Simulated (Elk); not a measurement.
# GdPd3: which magnetic order is lowest, part 2 of 2

A self-consistent run ends on one state, which hangs on the start. Several orders of GdPd3 are started in Elk and their energies compared.

Elk 11.2.3 (patched build); PBE with U = 6.00 eV on Gd f; all-electron APW+lo, Dirac cores, scalar-relativistic bands.

So far. Step 2 (Start 1: ferro +): After 30 cycles the largest moment stands at 7.10 μB.

The database entry behind the starting cell differs from later determinations by our own check (about 0.3 % short), so it need not match the best structure at ambient conditions.

### 3. Start 2: antiferro q=(1/2,1/2,1/2) +-

An opposed order shows whether the pairs that it reverses prefer unlike signs.

This order needs a doubled cell of 8 atoms. Its mesh is chosen so that both cells sample the same points.

Contents of elk.in:

```
tasks
  0

xctype
  20

rgkmax
  7.0

nempty
  8

swidth
  0.001837

reducebf
  0.6

epsengy
  1e-05

maxscl
  100

lmaxi
  3

spinpol
  .true.

sppath
  './'

avec
  15.42016517695 0.00000000000 0.00000000000
  7.71008258847 7.71008258847 0.00000000000
  7.71008258847 0.00000000000 7.71008258847

atoms
  2
  'Gd.in'
  2
  0.0000000000 0.0000000000 0.0000000000   0.000000 0.000000 -0.500000
  0.5000000000 0.0000000000 0.0000000000   0.000000 0.000000 0.500000
  'Pd.in'
  6
  0.5000000000 0.5000000000 0.5000000000   0.000000 0.000000 0.000000
  0.0000000000 0.5000000000 0.5000000000   0.000000 0.000000 0.000000
  0.0000000000 0.0000000000 0.5000000000   0.000000 0.000000 0.000000
  0.5000000000 0.0000000000 0.5000000000   0.000000 0.000000 0.000000
  0.0000000000 0.5000000000 0.0000000000   0.000000 0.000000 0.000000
  0.5000000000 0.5000000000 0.0000000000   0.000000 0.000000 0.000000

ngridk
  5 10 10

dft+u
  1 1
  1 3 0.220496 0.000000
```

Launch:

```
$ OMP_NUM_THREADS=4 elk
```

Numbers of over 12 decimals in the logs are rounded to 6 here.

Log:

```text
Warning(init1): few empty states an atom for a second variation :    8.000000000
 they are its basis, with spin, DFT+U, afieldc (12 by default), in Hartree-Fock and RDMFT; 30 and more for pressures
Warning(linengy): could not find 1 linearisation energies in s.c. loop 10
Warning(gndstate): forces or DFT+U at lmaxo under 8 : 6
  [figures from our tests cut]: type lmaxo 8 and lmaxapw 10

--- INFO.OUT ---
┌─────────────────────────┐
│ Elk code version 11.2.3 │
└─────────────────────────┘

All units are atomic (Hartree, Bohr, etc.)

┌─────────────────────────────────────────────────┐
│ Ground-state run starting from atomic densities │
└─────────────────────────────────────────────────┘

Lattice vectors :
   15.42016518       0.000000000       0.000000000
   7.710082588       7.710082588       0.000000000
   7.710082588       0.000000000       7.710082588

Species : 1 (Gd)
 parameters loaded from : Gd.in
 name : gadolinium
 nuclear charge    :   -64.00000000
 electronic charge :    64.00000000
 atomic mass :    286649.2145
 muffin-tin radius :    2.800000000
 number of radial points in muffin-tin :   1393
 inner part over the whole radius :   0.9992705866E-02
 number on inner part of muffin-tin    :    998
 approximate nuclear radius :   0.9600684756E-04
 number of mesh points to nuclear radius :    511
 atomic positions (lattice), magnetic fields (Cartesian) :
  1 :   0.00000000  0.00000000  0.00000000    0.00000000  0.00000000 -0.50000000
  2 :   0.50000000  0.00000000  0.00000000    0.00000000  0.00000000  0.50000000

Species : 2 (Pd)
 parameters loaded from : Pd.in
 name : palladium
 nuclear charge    :   -46.00000000
 electronic charge :    46.00000000
 atomic mass :    193991.7927
 muffin-tin radius :    2.600000000
 number of radial points in muffin-tin :    993
 inner part over the whole radius :   0.9945321312E-02
 number on inner part of muffin-tin    :    707
 approximate nuclear radius :   0.8586907259E-04
 number of mesh points to nuclear radius :    353
 atomic positions (lattice), magnetic fields (Cartesian) :
  1 :   0.50000000  0.50000000  0.50000000    0.00000000  0.00000000  0.00000000
  2 :   0.00000000  0.50000000  0.50000000    0.00000000  0.00000000  0.00000000
  3 :   0.00000000  0.00000000  0.50000000    0.00000000  0.00000000  0.00000000
  4 :   0.50000000  0.00000000  0.50000000    0.00000000  0.00000000  0.00000000
  5 :   0.00000000  0.50000000  0.00000000    0.00000000  0.00000000  0.00000000
  6 :   0.50000000  0.50000000  0.00000000    0.00000000  0.00000000  0.00000000

Total number of atoms per unit cell :    8
Total muffin-tin volume :    625.6377050
 ratio of muffin-tin to unit cell volume :   0.6825207011

Spin treatment :
 spin-polarised
 global magnetic field (Cartesian) :    0.000000000       0.000000000       0.000000000
 collinear magnetisation in z-direction

Number of Bravais lattice symmetries :   48
Number of crystal symmetries         :   96
Crystal has inversion symmetry
Real symmetric eigensolver will be used

k-point grid :      5    10    10
k-point offset :    0.000000000       0.000000000       0.000000000
k-point set is reduced with full crystal symmetry group
Total number of k-points :       28

Muffin-tin radius times maximum |G+k| :    7.000000000
 using average radius
Maximum |G+k| for APW functions       :    2.641509434
Maximum (1/2)|G+k|²                   :    3.488786045
Maximum |G| for potential and density :    12.00000000
Constant for pseudocharge density :    8
 order of it for each species :   15  15
 order of it for pair densities of each species (exact exchange by exxq0 0: 15) :   11   9
Radial integration step length :    1

G-vector grid sizes :     60    42    42
Number of G-vectors :    26717

Maximum angular momentum used for
 APW functions            :    8
 outer part of muffin-tin :    6
 inner part of muffin-tin :    3

Number of empty states         :     64
Total number of valence states :    274
Total number of core states    :    260

Third-order local-orbitals added for an l without core states : T
Total number of local-orbitals :    176

Exchange-correlation functional :     20     0     0
 Perdew-Burke-Ernzerhof, Phys. Rev. Lett. 77, 3865 (1996)
 gradient requirement :    1
 generalised gradient approximation (GGA)

DFT+U calculation
 fully localised limit (FLL)
 see Phys. Rev. B 52, R5467 (1995)
 species : 1 (Gd), l = 3, U =   0.22049600, J =   0.00000000

Smearing type :    3
 Fermi-Dirac
Smearing width :   0.1837000000E-02
Effective electronic temperature (K) :    580.0787206

Mixing type :    3
 Broyden mixing, J. Phys. A: Math. Gen. 17, L317 (1984)

Kohn-Sham potential initialised from atomic data

┌──────────────────────────────┐
│ Self-consistent loop started │
└──────────────────────────────┘

┌─────────────────┐
│ Loop number : 1 │
└─────────────────┘

Energies :
 Fermi                       :     0.159122
 sum of occupied eigenvalues :     -32015.793568153
 electron kinetic            :      56326.597725835
 core electron kinetic       :      54764.455531086
 Coulomb                     :     -107755.87032273
 Coulomb potential           :     -86067.613389875
 nuclear-nuclear             :     -6137.1701317953
 electron-nuclear            :     -117352.00082792
 Hartree                     :      15733.300636991
 Madelung                    :     -64722.063627791
 xc potential                :     -2274.6783383806
 xc effective B-field        :    -0.99101982158596E-02
 external B-field            :      0.000000
 exchange                    :     -1350.1758758087
 correlation                 :     -22.336223522677
 DFT+U                       :      2.909516
 electron entropic           :    -0.43817889814602E-02
 total energy                :     -52798.879562084
 (external B-field energy excluded from total)

Density of states at Fermi energy :    397.5116713
 (states/Hartree/unit cell)

Estimated indirect band gap :   0.2691939040E-03
 from k-point 26 to k-point 28
Estimated direct band gap   :   0.2681359983E-02
 at k-point 25

Charges :
 core                        :    260.0000000
 valence                     :    144.0000000
 interstitial                :    9.743149706
 muffin-tins (core leakage)
  species : 1 (Gd)
   atom 1                    :    69.87154652     (  0.9999149206E-05)
   atom 2                    :    69.87154652     (  0.9999149206E-05)
  species : 2 (Pd)
   atom 1                    :    42.41895954     ( -0.6894036595E-06)
   atom 2                    :    42.41895954     ( -0.6894036595E-06)
   atom 3                    :    42.41895954     ( -0.6894036595E-06)
   atom 4                    :    42.41895954     ( -0.6894036595E-06)
   atom 5                    :    42.41895954     ( -0.6894036595E-06)
   atom 6                    :    42.41895954     ( -0.6894036595E-06)
 total in muffin-tins        :    394.2568503
 total calculated charge     :    403.9969109
 total charge                :    404.0000000
 error                       :   0.3089051255E-02

Moments :
 interstitial                :   0.1324051980E-19
 muffin-tins
  species : 1 (Gd)
   atom 1                    :   0.6961077849
   atom 2                    :  -0.6961077849
  species : 2 (Pd)
   atom 1                    :   0.6056594224E-20
   atom 2                    :   0.6056594224E-20
   atom 3                    :   0.6056594224E-20
   atom 4                    :   0.6056594224E-20
   atom 5                    :   0.6056594224E-20
   atom 6                    :   0.6056594224E-20
 total in muffin-tins        :   0.3633956534E-19
 total moment                :   0.4958008515E-19

[... earlier loops left out ...]

┌──────────────────┐
│ Loop number : 32 │
└──────────────────┘

Energies :
 Fermi                       :     0.291332
 sum of occupied eigenvalues :     -31982.703127929
 electron kinetic            :      56224.477827671
 core electron kinetic       :      54767.218509113
 Coulomb                     :     -107703.31225870
 Coulomb potential           :     -86423.645823457
 nuclear-nuclear             :     -6137.1701317953
 electron-nuclear            :     -116901.81383603
 Hartree                     :      15335.671709127
 Madelung                    :     -64491.489346972
 xc potential                :     -1782.1648481707
 xc effective B-field        :     -1.370284
 external B-field            :      0.000000
 exchange                    :     -1344.1599594901
 correlation                 :     -22.103658210117
 DFT+U                       :      1.543997
 electron entropic           :    -0.90693942963239E-03
 total energy                :     -52843.554958209
 (external B-field energy excluded from total)

Density of states at Fermi energy :    78.79231454
 (states/Hartree/unit cell)

Estimated indirect band gap :   0.1724971725E-02
 from k-point 16 to k-point 14
Estimated direct band gap   :   0.3125751644E-02
 at k-point 13

Charges :
 core                        :    260.0000000
 valence                     :    144.0000000
 interstitial                :    8.108574977
 muffin-tins (core leakage)
  species : 1 (Gd)
   atom 1                    :    62.33995827     (  0.1003172744E-04)
   atom 2                    :    62.33995827     (  0.1003172744E-04)
  species : 2 (Pd)
   atom 1                    :    45.20191808     ( -0.6896910527E-06)
   atom 2                    :    45.20191808     ( -0.6896910527E-06)
   atom 3                    :    45.20191808     ( -0.6896910527E-06)
   atom 4                    :    45.20191808     ( -0.6896910527E-06)
   atom 5                    :    45.20191808     ( -0.6896910527E-06)
   atom 6                    :    45.20191808     ( -0.6896910527E-06)
 total in muffin-tins        :    395.8914250
 total calculated charge     :    403.9954880
 total charge                :    404.0000000
 error                       :   0.4511985266E-02

Moments :
 interstitial                :   0.1532236579E-17
 muffin-tins
  species : 1 (Gd)
   atom 1                    :   -7.090522715
   atom 2                    :    7.090522715
  species : 2 (Pd)
   atom 1                    :   0.4231711625E-20
   atom 2                    :   0.4231711625E-20
   atom 3                    :   0.4231711625E-20
   atom 4                    :   0.4231711625E-20
   atom 5                    :   0.4231711625E-20
   atom 6                    :   0.4231711625E-20
 total in muffin-tins        :   0.2539026975E-19
 total moment                :   0.1557626849E-17

┌──────────────────────────────┐
│ Self-consistent loop stopped │
└──────────────────────────────┘

Warning : forces or DFT+U at lmaxo under 8 : 6

Wrote STATE.OUT
```

Run time: 23 min. Hardware: 4 threads of Arm Neoverse V2, shared host; peak memory 0.97 GiB; 82 min of CPU time.

Spin moment in the muffin-tin sphere by atom:

```
atom  spin moment in the muffin-tin sphere (μB)
 Gd1                                      -7.09
 Gd2                                       7.09
 Pd3                                       0.00
 Pd4                                       0.00
 Pd5                                       0.00
 Pd6                                       0.00
 Pd7                                       0.00
 Pd8                                       0.00
```

This step gave:

- density of states at the Fermi level: 2.896 states/eV/cell
- moment between the spheres: 0 μB
- magnetization: 0 μB
- final state: antiferromagnetic

The seeded moments ended reversed as a whole, which leaves the pattern as it was.

It lies 3.99 meV a seeded atom over the first start, and its largest moment is 7.09 μB against 7.10 μB.

### 4. Run 3 (no spin polarisation)

This run holds no moments, which gives a state to set the others against.

Contents of elk.in:

```
tasks
  0

xctype
  20

rgkmax
  7.0

nempty
  8

swidth
  0.001837

epsengy
  1e-05

maxscl
  100

lmaxi
  3

sppath
  './'

avec
  7.71008258847 0.00000000000 0.00000000000
  0.00000000000 7.71008258847 0.00000000000
  0.00000000000 0.00000000000 7.71008258847

atoms
  2
  'Gd.in'
  1
  0.0000000000 0.0000000000 0.0000000000   0.000000 0.000000 0.000000
  'Pd.in'
  3
  0.0000000000 0.5000000000 0.5000000000   0.000000 0.000000 0.000000
  0.5000000000 0.0000000000 0.5000000000   0.000000 0.000000 0.000000
  0.5000000000 0.5000000000 0.0000000000   0.000000 0.000000 0.000000

ngridk
  10 10 10

dft+u
  1 1
  1 3 0.220496 0.000000
```

Launch:

```
$ OMP_NUM_THREADS=4 elk
```

Log:

```text
Warning(init1): few empty states an atom for a second variation :    8.000000000
 they are its basis, with spin, DFT+U, afieldc (12 by default), in Hartree-Fock and RDMFT; 30 and more for pressures
Warning(gndstate): failed to reach self-consistency after 100 loops
Warning(gndstate): forces or DFT+U at lmaxo under 8 : 6
  [figures from our tests cut]: type lmaxo 8 and lmaxapw 10

--- INFO.OUT ---
┌─────────────────────────┐
│ Elk code version 11.2.3 │
└─────────────────────────┘

All units are atomic (Hartree, Bohr, etc.)

[...]
species : 1 (Gd)
   atom 1                    :    65.34845892     (  0.8630961418E-05)
  species : 2 (Pd)
   atom 1                    :    44.39154449     ( -0.6897580569E-06)
   atom 2                    :    44.39154449     ( -0.6897580569E-06)
   atom 3                    :    44.39154449     ( -0.6897580569E-06)
 total in muffin-tins        :    198.5230924
 total calculated charge     :    201.9980574
 total charge                :    202.0000000
[...]
┌──────────────────────────────┐
│ Self-consistent loop stopped │
└──────────────────────────────┘

Warning : forces or DFT+U at lmaxo under 8 : 6

Wrote STATE.OUT

[key lines of the parts left out:]
total energy                :     -26429.879249128
```

The job ended after 7.5 min (4 threads; peak memory 0.37 GiB).

No converged result was reached; the numbers in the log don't describe the system.

The energy still jumps by eV from cycle to cycle: the cycles are not settling, and other mixing or another start is needed.

After 100 loops the RMS change of the potential stands at 3e+00 Ha, and it does not fall steadily.

### 5. Ranking

These are free energies at a smearing of 0.05 eV, so its entropy term is in the differences. They are divided by the number of seeded atoms, so that cells of unlike size compare. Wavevectors q in the names are fractions of the reciprocal vectors of the first run's cell.

Orders:

```
                       start        final state  typed order kept  energy over the lowest (meV a seeded atom)  largest sphere moment (μB)  net moment (μB a primitive cell)  DOS at the Fermi level (states/eV a primitive cell)  mesh matched  CPU time (s)
                     ferro +      ferromagnetic               yes                                           0                       7.097                             7.116                                                1.048           yes          1956
antiferro q=(1/2,1/2,1/2) +-  antiferromagnetic               yes                                        3.99                       7.091                                 0                                                1.448           yes          4892
```

### 6. What came out

| Quantity | Value |
| --- | --- |
| lowest state found | ferromagnetic (typed ferro +) |
| largest site moment | 7.10 μB |
| next state | antiferromagnetic, 3.99 meV a seeded atom higher |

The lowest state found is ferromagnetic, reached from the start ferro +, with moments up to 7.10 μB. The two lowest states lie so close that the mesh, the functional or spin–orbit coupling could swap them. 1 start gave no converged result and is missing from the ranking; the run without spin is the one. Only 3 starts are shown; other collinear patterns, canted and longer-period orders are not. The f shell is half filled, so the spin-only picture is fair.

[Logs and program files are shortened in this print: banners, set-up blocks, solver, clock and traceback lines can be left out without a mark of their own.]

[Logs are printed without paths, hosts, clocks, repeated set-up lines and the standing remarks that a program may print on its own settings, such as how far it seeks lower states.]

[Hosts, paths, dates, database ids (printed as entryN), source tags and the programs' standing remarks are cut or masked in the printed files.]

[Where a cell is said to come from a database of computed structures, the database is the Materials Project.]
